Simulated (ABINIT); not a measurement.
# RbH (Fm-3m): a self-consistent loop beyond G0W0, cycle by cycle

Aim: iterate the self-energy on RbH (Fm-3m) and follow the gap from cycle to cycle.

Calculated with ABINIT 10.8.3; LDA and many-body steps on it, plane waves.

The database entry behind the starting cell differs from later determinations by our own check (0.1 to 0.3 % short, probably kX units), so it need not match the best structure at ambient conditions.

### Step 1. Set-up

It takes space group Fm-3m (No. 225, cubic). Conventional cell: a = 6.037 Å, b = 6.037 Å, c = 6.037 Å, α = 90.00°, β = 90.00°, γ = 90.00°. Nearest to Rb lie 6 H at 3.02 Å. Nearest to H lie 6 Rb at 3.02 Å. Farther neighbours are not listed.

The cell and positions come from the Crystallography Open Database and are kept as given unless a step says otherwise.

### Step 2. Empty states on the mesh, 4×4×4 mesh, 59 bands

This step: ABINIT 10.8.3; DFT, LDA, plane waves, norm-conserving pseudopotentials.

The sums over transitions need many empty states on a uniform mesh; this step solves for them.

Contents of run.abi:

```
acell 3*1.0 Angstrom
rprim 
  0.000000000000 3.018500000000 3.018500000000
  3.018500000000 0.000000000000 3.018500000000
  3.018500000000 3.018500000000 0.000000000000
ntypat 2
znucl 37 1
natom 2
typat 1 2
xred 
  0.000000000000 0.000000000000 0.000000000000
  0.500000000000 0.500000000000 0.500000000000
pp_dirpath "pseudos"
pseudos "Rb.upf, H.upf"
ecut 31
ngkpt 4 4 4
nshiftk 1
shiftk 0 0 0
kptopt 1
chksymbreak 0
iscf -2
irdden 1
istwfk *1
nband 59
nbdbuf 4
tolwfr 1e-09
nstep 60
prtvol 0
indata_prefix "in"
outdata_prefix "out"
tmpdata_prefix "tmp"
```

Started as:

```sh
$ OMP_NUM_THREADS=1 mpirun -n 4 abinit run.abi > log
```

Numbers of over 12 decimals in the logs are rounded to 6 here.

The log of the run:

```text
.Version 10.8.3 of ABINIT. v10.8.2 released Aug 2026.

 Symmetries : space group Fm -3 m (#225); Bravais cF (face-center cubic)
[... echo of the input left out ...]
== DATASET  1 ==================================================================
-   mpi_nproc: 4, omp_nthreads: 1 (-1 if OMP is not activated)

--- !DatasetInfo
iteration_state: {dtset: 1, }
dimensions: {natom: 2, nkpt: 8, mband: 59, nsppol: 1, nspinor: 1, nspden: 1, mpw: 3119, }
cutoff_energies: {ecut:  31.0, pawecutdg:  -1.0, }
[...]
1.45611    1.45611    1.45611    1.47099    1.47099    1.47099    1.53245    1.53245
   1.53245    1.56611    1.56611    1.60895    1.61880    1.61880    1.61880    1.64174
   1.64174    1.64174    1.65831
 prteigrs : prtvol=0 or 1, do not print more k-points.

== END DATASET(S) ==============================================================
================================================================================

 -outvars: echo values of variables after computation  --------
            nband          59
             nkpt           8
          spgroup         225
 [... the other variables as echoed above ...]

 Calculation completed.
```

Elapsed: 13 s, on 4 MPI ranks of Arm Neoverse V1, shared host; peak memory 0.29 GiB.

This step gave:

```
gap                                                           : 2.536 eV
k of the valence top                                          : 0.5, 0, 0
k of the conduction bottom                                    : 0.5, 0, 0
least direct gap                                              : 2.536 eV
k points computed                                             : 8
lowest point of the top converged band, above the valence top : 44.60 eV
```

On this mesh the gap is 2.536 eV.

The density comes from a self-consistent run that is not shown.

### Step 3. Screening, 4×4×4 mesh, 55 bands, screening to 106.1 eV

The RPA dielectric matrix is built and inverted for each q.

This step: RPA screening on LDA, plane waves, norm-conserving pseudopotentials.

run.abi, as its differences from that of step 2:

```diff
@@ -20,10 +20,11 @@
 chksymbreak 0
-iscf -2
-irdden 1
 istwfk *1
-nband 59
-nbdbuf 4
-tolwfr 1e-09
-nstep 60
-prtvol 0
+occopt 1
+irdwfk 1
+optdriver 3
+nband 55
+ecuteps 3.9
+inclvkb 2
+awtr 1
+symchi 1
 indata_prefix "in"
```

The log of the run:

```text
.Version 10.8.3 of ABINIT. v10.8.2 released Aug 2026.

 Symmetries : space group Fm -3 m (#225); Bravais cF (face-center cubic)
[... echo of the input left out ...]
== DATASET  1 ==================================================================
-   mpi_nproc: 4, omp_nthreads: 1 (-1 if OMP is not activated)

--- !DatasetInfo
iteration_state: {dtset: 1, }
dimensions: {natom: 2, nkpt: 8, mband: 55, nsppol: 1, nspinor: 1, nspden: 1, mpw: 3119, }
cutoff_energies: {ecut:  31.0, pawecutdg:  -1.0, }
electrons: {nelect:   1.00000000E+01, charge:   0.00000000E+00, occopt:   1.00000000E+00, tsmear:   1.00000000E-02, }

 SCREENING: Calculation of the susceptibility and dielectric matrices

 Based on a program developped by R.W. Godby, V. Olevano, G. Onida, and L. Reining.
 Incorporated in ABINIT by V. Olevano, G.-M. Rignanese, and M. Torrent.
.Using double precision arithmetic ; gwpc =  8

[... cell and pseudopotentials left out ...]
--------------------------------------------------------------------------------

 ==== K-mesh for the wavefunctions ====
 Number of points in the irreducible wedge :     8
[... list of points left out ...]
 Together with 48 symmetry operations and time-reversal symmetry
 yields    64 points in the full Brillouin Zone.

 ==== Q-mesh for the screening function ====
 Number of points in the irreducible wedge :     8
[... list of points left out ...]
 Together with 48 symmetry operations and time-reversal symmetry
 yields    64 points in the full Brillouin Zone.

 setmesh: FFT mesh size selected  =    27x   27x   27
          total number of points  =        19683

 vcoul_init : cutoff-mode = AUXILIARY_FUNCTION
 q-points for optical limit:   1
     1)      0.000010    0.000020    0.000030

- screening: taking advantage of time-reversal symmetry
- Maximum band index for partially occupied states nbvw = 5
- Remaining bands to be divided among processors   nbcw = 50
- Number of bands treated by each node ~12

 Number of electrons calculated from density =   10.0000; Expected =   10.0000
 average of density, n =  0.026940
 r_s =    2.0694
 omega_plasma =   15.8327 [eV]

 calculating chi0 at frequencies [eV] :
  1    0.000000E+00    0.000000E+00
  2    0.000000E+00    1.583272E+01

--------------------------------------------------------------------------------
  q-point number  1        q = ( 0.000000, 0.000000, 0.000000) [r.l.u.]
--------------------------------------------------------------------------------
[... chi0 elements left out ...]
 For q-point:  0.000010 0.000020 0.000030
  dielectric constant =   2.9019
  dielectric constant without local fields =   3.3185

  Average fulfillment of the sum rule on Im[epsilon] for q-point    1 :     76.01  [%]
[... wings left out ...]
  q-point number  2        q = ( 0.250000, 0.000000, 0.000000) [r.l.u.]
--------------------------------------------------------------------------------
[... chi0 elements left out ...]
  Average fulfillment of the sum rule on Im[epsilon] for q-point    2 :     89.76  [%]

 [... 6 further q-points ...]
```

Elapsed: 6.6 s, on 4 MPI ranks; peak memory 0.53 GiB.

Numbers from this step:

* ε∞ with local fields, on this mesh, along the program's q direction: 2.902
* the same without local fields: 3.318
* plasma frequency: 15.83 eV
* plane waves in the screening matrix: 137

Local fields lower ε∞ by 13 %.

### Step 4. G0W0

The self-energy is evaluated for the states that the input lists, and the levels follow from it, in one-shot runs by the linearised quasiparticle equation.

This step: G0W0 on LDA, plane waves, norm-conserving pseudopotentials.

run.abi, as its differences from that of step 3:

```diff
@@ -23,8 +23,17 @@
 irdwfk 1
-optdriver 3
+optdriver 4
 nband 55
+gwcalctyp 0
+ecutsigx 31
+symsigma 1
+nkptgw 2
+kptgw 
+  0.5000000000 0.0000000000 0.0000000000
+  0.0000000000 0.0000000000 0.0000000000
+bdgw 
+  3 8
+  2 9
 ecuteps 3.9
-inclvkb 2
-awtr 1
-symchi 1
+irdscr 1
+ppmodel 1
 indata_prefix "in"
```

The log of the run:

```text
.Version 10.8.3 of ABINIT. v10.8.2 released Aug 2026.

 Symmetries : space group Fm -3 m (#225); Bravais cF (face-center cubic)
[... echo of the input left out ...]
== DATASET  1 ==================================================================
-   mpi_nproc: 4, omp_nthreads: 1 (-1 if OMP is not activated)

--- !DatasetInfo
iteration_state: {dtset: 1, }
dimensions: {natom: 2, nkpt: 8, mband: 55, nsppol: 1, nspinor: 1, nspden: 1, mpw: 3119, }
cutoff_energies: {ecut:  31.0, pawecutdg:  -1.0, }
electrons: {nelect:   1.00000000E+01, charge:   0.00000000E+00, occopt:   1.00000000E+00, tsmear:   1.00000000E-02, }

 SIGMA: Calculation of the GW corrections

 Based on a program developped by R.W. Godby, V. Olevano, G. Onida, and L. Reining.
 Incorporated in ABINIT by V. Olevano, G.-M. Rignanese, and M. Torrent.
.Using double precision arithmetic ; gwpc =  8

[... cell and pseudopotentials left out ...]
--------------------------------------------------------------------------------

 ==== K-mesh for the wavefunctions ====
 Number of points in the irreducible wedge :     8
[... list of points left out ...]
 Together with 48 symmetry operations and time-reversal symmetry
 yields    64 points in the full Brillouin Zone.

 ==== Q-mesh for screening function ====
 Number of points in the irreducible wedge :     8
[... list of points left out ...]
 Together with 48 symmetry operations and time-reversal symmetry
 yields    64 points in the full Brillouin Zone.

 vcoul_init : cutoff-mode = AUXILIARY_FUNCTION
 q-points for optical limit:   1
     1)      0.000010    0.000020    0.000030
 setmesh: FFT mesh size selected  =    45x   45x   45
          total number of points  =        91125

 Number of electrons calculated from density =   10.0000; Expected =   10.0000
 average of density, n =  0.026940
 r_s =    2.0694
 omega_plasma =   15.8327 [eV]

 === KS Band Gaps ===
  >>>> For spin  1
   Minimum direct gap =   2.5356 [eV], located at k-point      :   0.5000  0.0000  0.0000
   Fundamental gap    =   2.5356 [eV], Top of valence bands at :   0.5000  0.0000  0.0000
                                       Bottom of conduction at :   0.5000  0.0000  0.0000
 SIGMA fundamental parameters:
 PLASMON POLE MODEL  1
 number of plane-waves for SigmaX                 3119
 number of plane-waves for SigmaC and W            137
 number of plane-waves for wavefunctions          3119
 number of bands                                    55
 number of independent spin polarizations            1
 number of spinorial components                      1
 number of k-points in IBZ                           8
 number of q-points in IBZ                           8
 number of symmetry operations                      48
 number of k-points in BZ                           64
 number of q-points in BZ                           64
 number of frequencies for dSigma/dE                 9
 frequency step for dSigma/dE [eV]                0.25
 number of omega for Sigma on real axis              0
 max omega for Sigma on real axis  [eV]           0.00
 zcut for avoiding poles [eV]                     0.10

 EPSILON^-1 parameters (SCR file):
 dimension of the eps^-1 matrix on file            137
 dimension of the eps^-1 matrix used               137
 number of plane-waves for wavefunctions          3119
 number of bands                                    55
 number of q-points in IBZ                           8
 number of frequencies                               2
 number of real frequencies                          1
 number of imag frequencies                          1

 matrix elements of self-energy operator (all in [eV])

 Perturbative Calculation

--- !SelfEnergy_ee
iteration_state: {dtset: 1, }
kpoint     : [   0.500,    0.000,    0.000, ]
spin       : 1
KS_gap     :    2.536
QP_gap     :    5.010
Delta_QP_KS:    2.474
data: !SigmaeeData |
     Band     E0 <VxcDFT>   SigX SigC(E0)      Z dSigC/dE  Sig(E)    E-E0       E
        3 -10.629 -15.147 -20.890   3.067   0.778  -0.285 -17.229  -2.082 -12.711
        4 -10.629 -15.147 -20.890   3.067   0.778  -0.285 -17.229  -2.082 -12.711
        5  -0.550 -10.050 -13.445   1.538   0.782  -0.278 -11.502  -1.452  -2.002
        6   1.985  -6.866  -2.799  -2.844   0.836  -0.196  -5.844   1.022   3.007
        7   5.472  -8.410  -3.519  -3.078   0.827  -0.209  -6.910   1.500   6.972
        8   5.472  -8.410  -3.519  -3.078   0.827  -0.209  -6.910   1.500   6.972

--- !SelfEnergy_ee
iteration_state: {dtset: 1, }
kpoint     : [   0.000,    0.000,    0.000, ]
spin       : 1
KS_gap     :    8.543
QP_gap     :   10.961
Delta_QP_KS:    2.418
data: !SigmaeeData |
     Band     E0 <VxcDFT>   SigX SigC(E0)      Z dSigC/dE  Sig(E)    E-E0       E
[...]
7   6.044  -8.470  -3.307  -3.237   0.822  -0.216  -6.886   1.584   7.628
        8   6.044  -8.470  -3.307  -3.237   0.822  -0.216  -6.886   1.584   7.628
        9   6.044  -8.470  -3.307  -3.237   0.822  -0.216  -6.886   1.584   7.628

== END DATASET(S) ==============================================================
================================================================================

 -outvars: echo values of variables after computation  --------
           etotal      0.0000000000E+00
            nband          55
             nkpt           8
          spgroup         225
 [... the other variables as echoed above ...]

 Calculation completed.
```

It took 5 s on 4 MPI ranks; peak memory 0.47 GiB; 20 s of CPU time.

This step gave:

```
G0W0 gap on the points computed              : 5.009 eV
starting gap on the mesh                     : 2.536 eV
k of the valence top                         : 0.5, 0, 0
k of the conduction bottom                   : 0.5, 0, 0
Z at the valence top                         : 0.782
Z at the conduction bottom                   : 0.836
least direct G0W0 gap on the computed points : 5.009 eV
```

The gap on the mesh goes from 2.54 eV to 5.01 eV, a correction of +2.47 eV.

### Step 5. evGW0, cycle 1

This step: evGW0 on LDA, plane waves, norm-conserving pseudopotentials.

run.abi, as its differences from that of step 4:

```diff
@@ -25,12 +25,24 @@
 nband 55
-gwcalctyp 0
+gwcalctyp 10
 ecutsigx 31
 symsigma 1
-nkptgw 2
+nkptgw 8
 kptgw 
+  0.0000000000 0.0000000000 0.0000000000
+  0.2500000000 0.0000000000 0.0000000000
   0.5000000000 0.0000000000 0.0000000000
-  0.0000000000 0.0000000000 0.0000000000
+  0.2500000000 0.2500000000 0.0000000000
+  0.5000000000 0.2500000000 0.0000000000
+  -0.2500000000 0.2500000000 0.0000000000
+  0.5000000000 0.5000000000 0.0000000000
+  -0.2500000000 0.5000000000 0.2500000000
 bdgw 
-  3 8
-  2 9
+  1 11
+  1 11
+  1 11
+  1 11
+  1 11
+  1 11
+  1 11
+  1 11
 ecuteps 3.9
```

The log of the run:

```text
.Version 10.8.3 of ABINIT. v10.8.2 released Aug 2026.

 Symmetries : space group Fm -3 m (#225); Bravais cF (face-center cubic)
[... echo of the input left out ...]
== DATASET  1 ==================================================================
-   mpi_nproc: 4, omp_nthreads: 1 (-1 if OMP is not activated)

--- !DatasetInfo
iteration_state: {dtset: 1, }
dimensions: {natom: 2, nkpt: 8, mband: 55, nsppol: 1, nspinor: 1, nspden: 1, mpw: 3119, }
cutoff_energies: {ecut:  31.0, pawecutdg:  -1.0, }
electrons: {nelect:   1.00000000E+01, charge:   0.00000000E+00, occopt:   1.00000000E+00, tsmear:   1.00000000E-02, }

 SIGMA: Calculation of the GW corrections

 Based on a program developped by R.W. Godby, V. Olevano, G. Onida, and L. Reining.
 Incorporated in ABINIT by V. Olevano, G.-M. Rignanese, and M. Torrent.
.Using double precision arithmetic ; gwpc =  8

[... cell and pseudopotentials left out ...]
--------------------------------------------------------------------------------

 ==== K-mesh for the wavefunctions ====
 Number of points in the irreducible wedge :     8
[... list of points left out ...]
 Together with 48 symmetry operations and time-reversal symmetry
 yields    64 points in the full Brillouin Zone.

 ==== Q-mesh for screening function ====
 Number of points in the irreducible wedge :     8
[... list of points left out ...]
 Together with 48 symmetry operations and time-reversal symmetry
 yields    64 points in the full Brillouin Zone.

 vcoul_init : cutoff-mode = AUXILIARY_FUNCTION
 q-points for optical limit:   1
     1)      0.000010    0.000020    0.000030
 setmesh: FFT mesh size selected  =    45x   45x   45
          total number of points  =        91125

 Number of electrons calculated from density =   10.0000; Expected =   10.0000
[...]
QP_gap     :    7.678
Delta_QP_KS:    2.679
data: !SigmaeeData |
     Band     E_DFT   <VxcDFT>   E(N-1)  <Hhartree>   SigX  SigC[E(N-1)]    Z     dSigC/dE  Sig[E(N)]  DeltaE  E(N)_pert E(N)_diago
[...]
--- !SelfEnergy_ee
iteration_state: {dtset: 1, }
kpoint     : [  -0.250,    0.500,    0.250, ]
spin       : 1
KS_gap     :    5.007
QP_gap     :    7.544
Delta_QP_KS:    2.537
data: !SigmaeeData |
     Band     E_DFT   <VxcDFT>   E(N-1)  <Hhartree>   SigX  SigC[E(N-1)]    Z     dSigC/dE  Sig[E(N)]  DeltaE  E(N)_pert E(N)_diago
[...]
10     9.203    -8.641     9.203    17.844    -3.308    -3.503     0.803    -0.245    -7.171     1.469    10.672    11.033
       11     9.321   -10.817     9.321    20.138    -5.039    -3.550     0.789    -0.267    -9.058     1.759    11.080    11.549

 New Fermi energy :        1.471917E-02 Ha ,    4.005291E-01 eV
 New Exchange energy :    -3.760147E+00 Ha ,   -1.023188E+02 eV

 === QP Band Gaps ===
  >>>> For spin  1
   Minimum direct gap =   5.6142 [eV], located at k-point      :   0.5000  0.0000  0.0000
   Fundamental gap    =   5.6142 [eV], Top of valence bands at :   0.5000  0.0000  0.0000
                                       Bottom of conduction at :   0.5000  0.0000  0.0000

 writing QP data on file : out_QPS

 Convergence of QP corrections
 >>>>> For spin  1 <<<<<
.  kptgw no:  1; Maximum DeltaE = (  -5.470  -0.646) for band index:  1
.  kptgw no:  2; Maximum DeltaE = (  -3.042  -8.297) for band index:  1
.  kptgw no:  3; Maximum DeltaE = (   2.118   0.000) for band index: 11
[...]
.  kptgw no:  7; Maximum DeltaE = (   2.128  -0.000) for band index: 11
.  kptgw no:  8; Maximum DeltaE = (   1.506  -3.273) for band index:  1

== END DATASET(S) ==============================================================
================================================================================

 -outvars: echo values of variables after computation  --------
           etotal      0.0000000000E+00
            nband          55
             nkpt           8
          spgroup         225
 [... the other variables as echoed above ...]

 Calculation completed.
```

Run time: 33 s. Hardware: 4 MPI ranks; peak memory 1.1 GiB; 2.2 min of CPU time.

Numbers from this step:

```
quasiparticle gap on the mesh                         : 5.615 eV
gap of the density functional on the mesh             : 2.536 eV
k of the valence top                                  : 0.5, 0, 0
k of the conduction bottom                            : 0.5, 0, 0
Z at the valence top                                  : 0.782
Z at the conduction bottom                            : 0.836
least direct quasiparticle gap on the computed points : 5.615 eV
```

Against G0W0 in ABINIT (4×4×4 mesh, 55 bands, screening to 106.1 eV, Godby-Needs plasmon pole), the gap moves by +0.606 eV. This first cycle still uses the starting levels; it takes the full correction, at all points of the mesh, and its linearised value is 5.009 eV.

### Step 6. evGW0, cycle 2

The corrected levels of the last cycle go back in.

run.abi, as its differences from that of step 5:

```diff
@@ -50,2 +50,3 @@
 ppmodel 1
+irdqps 1
 indata_prefix "in"
```

The log of the run:

```text
.Version 10.8.3 of ABINIT. v10.8.2 released Aug 2026.

 Symmetries : space group Fm -3 m (#225); Bravais cF (face-center cubic)
[... echo of the input left out ...]
== DATASET  1 ==================================================================
-   mpi_nproc: 4, omp_nthreads: 1 (-1 if OMP is not activated)

--- !DatasetInfo
iteration_state: {dtset: 1, }
dimensions: {natom: 2, nkpt: 8, mband: 55, nsppol: 1, nspinor: 1, nspden: 1, mpw: 3119, }
cutoff_energies: {ecut:  31.0, pawecutdg:  -1.0, }
[...]
.  kptgw no:  6; Maximum DeltaE = (   0.237   0.083) for band index:  1
.  kptgw no:  7; Maximum DeltaE = (   1.900   0.133) for band index:  1
.  kptgw no:  8; Maximum DeltaE = (-129.364 -38.014) for band index:  1

== END DATASET(S) ==============================================================
================================================================================

 -outvars: echo values of variables after computation  --------
           etotal      0.0000000000E+00
            nband          55
             nkpt           8
          spgroup         225
 [... the other variables as echoed above ...]

 Calculation completed.
```

It took 33 s on 4 MPI ranks; peak memory 1.1 GiB.

This step gave:

- quasiparticle gap on the mesh: 5.404 eV
- gap of the density functional on the mesh: 2.536 eV
- k of the valence top: 0.5, 0, 0
- k of the conduction bottom: 0.5, 0, 0
- least direct quasiparticle gap on the computed points: 5.404 eV

Against the cycle before, the gap moves by −0.211 eV.

[end of part 1 of 3]

[Paths, hosts, dates, memory and timing lines, banners, echoed tables and standing remarks are left out of the program output.]

[Logs are printed without paths, hosts, clocks, repeated set-up lines and the standing remarks that a program may print on its own settings, such as how far it seeks lower states.]

[Runs of the session that timed out or met a known fault of the program may be left out.]

[Hosts, paths, dates, database ids (printed as entryN), source tags and the programs' standing remarks are cut or masked in the printed files.]

[G0W0 gaps are taken among the corrected bands and points alone; a level outside them can change the order at an edge.]

[Where the unnamed code stands beside ABINIT at settings called matched, ABINIT's density can come from a denser mesh and the files from another edition; pairs whose starting gaps differed by over 0.03 eV were left out, so agreement reads better than it is.]
